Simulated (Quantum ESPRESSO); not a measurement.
```
! title: E(M) of CePb3
! method: PBE; plane waves with SSSP 1.3 efficiency PBE potentials, no spin-orbit coupling (and 1 further level or step)
! program: Quantum ESPRESSO 7.5
! settings of one run: SSSP 1.3 efficiency PBE, cutoff 680.28 eV, 4×4×4 k-mesh, 37 bands, fermi-dirac occupations, smearing width 0.1 eV, collinear spin, SCF threshold 8.00e-9, starting moments 1 0 0 0 μB
! cost: 9 runs, 24 min in all on 2 MPI ranks of Arm Neoverse V2, shared host (the runs of this entry)
! notes: The database entry behind the starting cell is an old determination (1935). The run is spin-polarised, with a total moment of 0.95 μB a cell (absolute 0.95). Known weakness: open f shell state may not be lowest. The cell holds one seeded atom, so opposed orders, which may lie lower, cannot form in it. Open 4f shells have many stationary orbital fillings, so the state need not be the lowest, and spin-only moments miss the orbital part. Without a U the 4f states are treated as itinerant, which they seldom are.
! moment of the free run: 0.95 μB a cell
! energy at zero total moment: 16.4 meV a cell over the lowest
! ΔE/ΔM² from the lowest point to 1.29 and to 0.77 μB: 72 and 50 meV/μB²
CELL_PARAMETERS angstrom
4.86400 0.00000 0.00000
0.00000 4.86400 0.00000
0.00000 0.00000 4.86400
ATOMIC_POSITIONS crystal
Ce 0.00000 0.00000 0.00000
Pb 0.00000 0.50000 0.50000
Pb 0.50000 0.00000 0.50000
Pb 0.50000 0.50000 0.00000
```

[Logs and program files are shortened in this print: banners, set-up blocks, solver, clock and traceback lines can be left out without a mark of their own.]

[Logs are printed without paths, hosts, clocks, repeated set-up lines and the standing remarks that a program may print on its own settings, such as how far it seeks lower states.]

[Hosts, paths, dates, database ids (printed as entryN), source tags and the programs' standing remarks are cut or masked in the printed files.]

[Where a cell is said to come from a database of computed structures, the database is the Materials Project.]
